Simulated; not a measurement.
# Cl_Br (0) in a 64-atom cell of KBr (Fm-3m), part 2 of 2

How does the lattice of KBr (Fm-3m) respond to Cl_Br at charge 0, and which states lie at the filling edge? The model is a cell of 64 host atoms with 1 Br taken out and 1 Cl put in.

Plane-wave PAW DFT, PBE; relaxation and single points of a defect supercell.

So far: The starting structure; Geometry, PBE.

## 3. Levels and charges at this geometry

Level of this step: plane-wave PAW DFT, PBE; single point of a neutral defect supercell on the structure relaxed with PBE; PAW set soft_1.

This run also reports how far each state near the gap is spread.

Input file q0.point/input.yaml:

```yaml
crystal:
  checkpoint: "../q0.relax_smeared.run"
  host: checkpoint
basis:
  ecutwfc: 420
  xc_grid: 2
hamiltonian:
  xc: pbe
  pseudopotentials: { kind: paw, paw: { folder: soft_1 } }
kpoints:
  mp_grid: { grid: [1, 1, 1] }
scf:
  occupations: { method: fermi_dirac, width: 0.01 }
  max_iter: 80
output:
  forces: true
  eigenvalues: true
  charged_corrections:
    epsilon: 2.5
    static_epsilon: 5.66
    defect_position: [0.25, 0.5, 0.5]
  eigenstates: { localisation: true }
  populations: true
  band_densities: [{ bands: [v1, v1] }, { bands: [c1, c1] }]
  write_density: true
  write_potential: true
  volumetric_format: npy
checkpoint:
  read: "../q0.relax_smeared.run"
  write: "../q0.point.run"
  compress: false
  write_wavefunctions: false
  write_every: 100000
```

The run is started by

```bash
$ dft run input.yaml --threads 4 --pin off --max-ram 7536MiB --backend cpu --events-out ev --progress --plain --runs-dir out
```

Numbers of over 12 decimals in the logs are rounded to 6 here.

What it wrote:

```text
[...]
crystal.checkpoint: the structure is that of <dir>, a `relax` run, at its step 4: its result, under pbe at a charge of 0 e; 64 atoms read, 0 with a starting moment; crystal.structure_sha256 for this input is
[...]
Crystal: 64 atoms, lattice volume = 2407.021 Å³
Basis set: ecut = 420 eV, 47089 PW (Γ), exchange–correlation on 180×180×180 points (8 copies of the dense FFT grid, shifted against one another)
Bands: 320, of which v1, the nominal top of the filled ones, is band 256 counted from 1 (255 counted from 0)
Symmetry: 1 space group operations
[...]
k-points: 1
[...]
SCF iter   1: F=—  HF=-136681.032210 eV  |F-HF|=—  |Δ(HF+E_count)|=         —  Δρ=5.57e-7  dr2=8.37e-9  ethr=5.17e-12  ⟨swp⟩=5.0  Hψ=788  notcnv=0
[...]
SCF iter   2: F=-136681.032210 eV  HF=-136681.032210 eV  |F-HF|=5.12e-9  |Δ(HF+E_count)|=   1.19e-8  Δρ=3.29e-7  dr2=3.36e-9  ethr=1.63e-12  ⟨swp⟩=6.0  Hψ=1540  notcnv=0
SCF 1 converged in 2 iterations: F = -136681.032210 eV  dr2 = 3.36e-9
[...]
SCF converged after 2 iterations
Free energy (F): -136681.032210 eV
[...]
Internal energy: -136681.032210 eV  (E = F + TS)
E sigma→0 (E₀):  -136681.032210 eV
Fermi energy:    2.919823 eV
[...]
--- Forces (eV/Å), atoms counted from 1 ---
  atom   1  K      0.00175226     0.00019760    -0.00049157
  atom   2  K     -0.00334212    -0.00137809    -0.00010465
  [... 9 atoms left out ...]
  atom  12  K     -0.00092287     0.00151265    -0.00180165
  [... 3 atoms left out ...]
  atom  16  Br    -0.00067594     0.00024161     0.00397892
  [... 2 atoms left out ...]
  atom  19  K      0.00107650     0.00123595     0.00334046
  [... 5 atoms left out ...]
  atom  25  K      0.00066717     0.00094320     0.00016674
  [... 1 atom left out ...]
  atom  27  K      0.00045100     0.00175619    -0.00193912
  atom  28  K     -0.00050555    -0.00237522    -0.00152884
  atom  29  Br    -0.00083711     0.00089521     0.00199883
  [... 1 atom left out ...]
  atom  31  Cl    -0.00031033     0.00068201    -0.00079726
  atom  32  Br    -0.00090029     0.00070885     0.00438243
  [... 24 atoms left out ...]
  atom  57  K     -0.00023873     0.00087309    -0.00018736
  [... 7 atoms left out ...]
  max |Σ_I F_I| component: 1.06e-5 eV/Å
--- Band table (eV) ---
[...]
--- Löwdin populations: 64 sites ---
  site symbol       q [e]
     0      K      8.2632
     1      K      8.2629
  [... 9 atoms left out ...]
    11      K      8.2561
  [... 3 atoms left out ...]
    15     Br      7.6856
  [... 2 atoms left out ...]
    18      K      8.2561
  [... 5 atoms left out ...]
    24      K      8.2561
  [... 1 atom left out ...]
    26      K      8.2560
    27      K      8.2561
    28     Br      7.6856
  [... 1 atom left out ...]
    30     Cl      7.7263
    31     Br      7.6856
  [... 24 atoms left out ...]
    56      K      8.2561
  [... 7 atoms left out ...]
  spilling = 0.003216 (of n_electrons = 512.000000)
--- Band densities, each state counted as filled ---
  window                                       electrons  max residual (eV)  cut levels
  bands: [v1, v1]                               2.000000             1.8e-9           1
  bands: [c1, c1]                               2.000000             1.9e-5           0
```

Elapsed: 77 s, on 4 threads of Arm Neoverse V2, shared host; peak memory 2.3 GiB.

States next to the filling edge at the first k-point, on the run's own zero (eigenstates.tsv). The participation number counts the atoms that a state is spread over, of 64; bands count from 0.

```
spin  band  energy (eV)  occupation  participation  largest share on  share
both   250        0.623        2.00           15.9              Br23   0.15
both   251        0.623        2.00           15.9              Br23   0.15
both   252        0.623        2.00           12.7              Br15   0.15
both   253        0.758        2.00           33.5              Br63   0.04
both   254        0.758        2.00           33.4              Br15   0.04
both   255        0.758        2.00           33.4              Br15   0.04
both   256        5.071        0.00           63.3               K27   0.02
both   257        6.484        0.00           37.3                K2   0.07
both   258        6.485        0.00           37.8               K26   0.05
both   259        6.485        0.00           36.2               K10   0.07
both   260        6.489        0.00           36.0              Cl31   0.06
```

Under PBE at the zone centre alone, the highest filled state is spread over 33 of 64 atoms, and the lowest empty one, 4.31 eV above it, is spread over 63 of 64 atoms.

Valence electrons by atom (Löwdin), nearest atoms first, with the excess over far atoms of the same element, which can also hold differences between inequivalent host sites (the log counts sites from 0):

```
atom  distance from the centre (Å)  electrons  excess
Cl31                          0.00      7.726       -
 K25                          3.28      8.256  -0.007
 K27                          3.28      8.256  -0.007
 K57                          3.28      8.256  -0.007
 K28                          3.28      8.256  -0.007
 K12                          3.28      8.256  -0.007
 K19                          3.28      8.256  -0.007
Br16                          4.72      7.686   0.000
```

Smooth density of the highest filled band in the ac plane at fractional y = 0.500, through the centre, with atoms of K and Br and Cl within 0.45 Å of it.

Ten even steps from '0' (-0.05 × 1e-2 Å⁻³) to '9' (1.04 × 1e-2 Å⁻³), each cell a mean:
```
00000137957962100000000012674574100000
00000013566421000000000001245532100000
00000001111100000000000000011110000000
22100000000000001122110000000000000011
66421000000000013566421000000000001235
06631000000000024740552100000000001462
35421000000000013544763100000000001476
43210000000000001245431000000000001235
11000000000000000111110000000000000011
00000000000000000000000000123321000000
00000001121100000000000012489963100000
00000001212210000000000014880496210000
00000001222210000000000013795795210000
00000000111100000000000001357742100000
00000000000000000000000000112110000000
21100000000000000122210000000000000112
64310000000000012356642000000000001257
04531000000000014620663100000000002474
47631000000000014763542100000000001354
54310000000000012354321000000000000124
11100000000000000111100000000000000001
00000001222210000000000000122211000000
00000124788631000000000001367652100000
00000148804962100000000013660375200000
```
Columns run along a (13.4 Å), rows up along c (13.4 Å). Atoms in or near the plane, at fractional coordinates: K at (0.00, 0.00), K at (0.25, 0.25), Br at (0.00, 0.25), Br at (0.25, 0.00), K at (0.01, 0.50), K at (0.25, 0.74), Br at (0.00, 0.75), Cl at (0.25, 0.50), K at (0.50, 0.00), K at (0.75, 0.25), Br at (0.50, 0.25), Br at (0.75, 0.00), K at (0.49, 0.50), K at (0.75, 0.75) and more.

Smooth density of the lowest empty band in the ac plane at fractional y = 0.500, through the centre, with atoms of K and Br and Cl within 0.45 Å of it.

Ten steps, logarithmic in the rise over the least value, from '0' (0.09 × 1e-3 Å⁻³) to '9' (2.89 × 1e-3 Å⁻³), each cell a mean:
```
97356506999843664589736650699984366458
44677652466336777544467775246633677754
66777776555677777766677777655567777776
34567777766777776533456777766677777653
87336776454467752588734677546546775257
89805653899636625998970565389963663489
99705663899646634899970566379854664389
65257776444577763366525677644457776336
55677777666777777655567777766677777765
66777776444567777766677776543346777776
64567652687426776455457764378861577644
99546516999834663799836650798895266559
98456625999824664699736751699984367548
44677763355246777544567775246633677764
66777776655677777766677777655566777776
34567777666777776433456777766667777643
87436775466467752688733677546546775258
89805654899736625988970565389973663489
99705663788546634899960566379854664389
65256776544677763356425777644457776425
55677777766777777655567777766677777765
66777765433467777766677776543346777776
64577643788615776456457764378862577645
98456507988952663699845650798895266469
```
Columns run along a (13.4 Å), rows up along c (13.4 Å). Atoms in or near the plane, at fractional coordinates: K at (0.00, 0.00), K at (0.25, 0.25), Br at (0.00, 0.25), Br at (0.25, 0.00), K at (0.01, 0.50), K at (0.25, 0.74), Br at (0.00, 0.75), Cl at (0.25, 0.50), K at (0.50, 0.00), K at (0.75, 0.25), Br at (0.50, 0.25), Br at (0.75, 0.00), K at (0.49, 0.50), K at (0.75, 0.75) and more.

Valence density in the ac plane at fractional y = 0.500, through the centre, with atoms of K and Br and Cl within 0.45 Å of it. It is the smooth field of the valence electrons, not physical close to the nuclei.

Values in e/Å³, 13 rows by 16 columns, each cell a mean:
```
1.8 0.2 0.2 0.8 0.8 0.3 0.1 1.3 1.8 0.2 0.2 0.8 0.8 0.3 0.1 1.3
0.1 0.0 0.0 0.1 0.1 0.0 0.0 0.1 0.1 0.0 0.0 0.1 0.1 0.0 0.0 0.1
0.8 0.3 0.1 1.0 1.3 0.1 0.2 0.7 0.8 0.2 0.1 1.1 1.5 0.2 0.1 0.7
0.8 0.4 0.1 2.1 2.8 0.3 0.2 0.8 0.8 0.4 0.1 2.0 2.6 0.3 0.2 0.8
0.2 0.1 0.0 0.1 0.2 0.0 0.0 0.2 0.2 0.1 0.0 0.1 0.2 0.0 0.0 0.2
0.9 0.1 0.1 0.6 0.7 0.1 0.1 0.7 0.7 0.1 0.1 0.5 0.6 0.2 0.0 0.5
3.3 0.4 0.2 1.3 1.3 0.4 0.2 2.6 2.8 0.2 0.2 0.9 0.7 0.4 0.1 2.1
0.4 0.1 0.1 0.3 0.4 0.1 0.0 0.3 0.4 0.0 0.1 0.4 0.4 0.1 0.0 0.3
0.4 0.1 0.0 0.3 0.4 0.0 0.1 0.3 0.4 0.1 0.0 0.2 0.3 0.0 0.1 0.3
0.7 0.4 0.1 2.4 3.1 0.3 0.2 0.9 0.8 0.4 0.1 2.3 3.0 0.3 0.2 0.9
0.7 0.2 0.0 0.6 0.8 0.1 0.1 0.6 0.7 0.2 0.1 0.7 1.0 0.1 0.1 0.6
0.1 0.0 0.0 0.2 0.2 0.1 0.0 0.1 0.1 0.0 0.0 0.2 0.2 0.1 0.0 0.1
2.4 0.3 0.2 0.8 0.8 0.3 0.1 1.8 2.4 0.2 0.2 0.8 0.8 0.3 0.1 1.8
```
Columns run along a (13.4 Å), rows up along c (13.4 Å). Atoms in or near the plane, at fractional coordinates: K at (0.00, 0.00), K at (0.25, 0.25), Br at (0.00, 0.25), Br at (0.25, 0.00), K at (0.01, 0.50), K at (0.25, 0.74), Br at (0.00, 0.75), Cl at (0.25, 0.50), K at (0.50, 0.00), K at (0.75, 0.25), Br at (0.50, 0.25), Br at (0.75, 0.00), K at (0.49, 0.50), K at (0.75, 0.75) and more.

From the caveats of place-levels on the PBE run of this state at the zone centre alone, each cut to its opening words:

- charge 0: its only k-point is the zone centre, where a defect's energies can be off by tenths of an eV or more

## 4. Outcome

| Quantity | Value |
| --- | --- |
| charge | 0 |
| total moment | none, the run has no spin polarisation |
| energy gained in the first finished relaxation of this state as set up | 0.06 eV, from the randomly displaced start |
| largest displacement from the ideal sites | 0.07 Å |
| neighbours of Cl31 | K 3.28, K 3.28, K 3.28, K 3.28, K 3.28, K 3.28 Å |
| move of Cl31 off its site | 0.00 Å |
| highest filled state at the first k-point | spread over 33 of 64 atoms |
| lowest empty state at the first k-point | 4.31 eV above it, spread over 63 of 64 atoms |

In words: At charge 0 the cell relaxes by 0.06 eV from its start (a figure that depends in part on that start) in its first finished relaxation; after the last one (PBE) atoms stand up to 0.07 Å from the ideal sites; at the first k-point the highest filled state is spread over 33 of 64 atoms and the lowest empty one lies 4.31 eV above it. place-levels (PBE) holds charge 0 at 0 μB. The energy fell by 0.062 eV from the randomly displaced start; against the sites as typed, K25 ends farthest off, by 0.07 Å, once the mean shift is taken out. Keep in mind: sampling at the zone centre alone can move energies of charged and open-shell states by tenths of an eV or more in cells of this size; PBE makes the gap too small and tends to spread out bound carriers.

[Logs are printed without paths, hosts, clocks, repeated set-up lines and the standing remarks that a program may print on its own settings, such as how far it seeks lower states.]

[Hosts, paths, dates, database ids (printed as entryN), source tags and the programs' standing remarks are cut or masked in the printed files.]

[A defect's name tells the site on which it was built; relaxed atoms can leave that site.]

[For some hosts the program warned that the k-mesh of the response run may be too coarse for force constants and the static dielectric constant; such warnings are not shown here.]
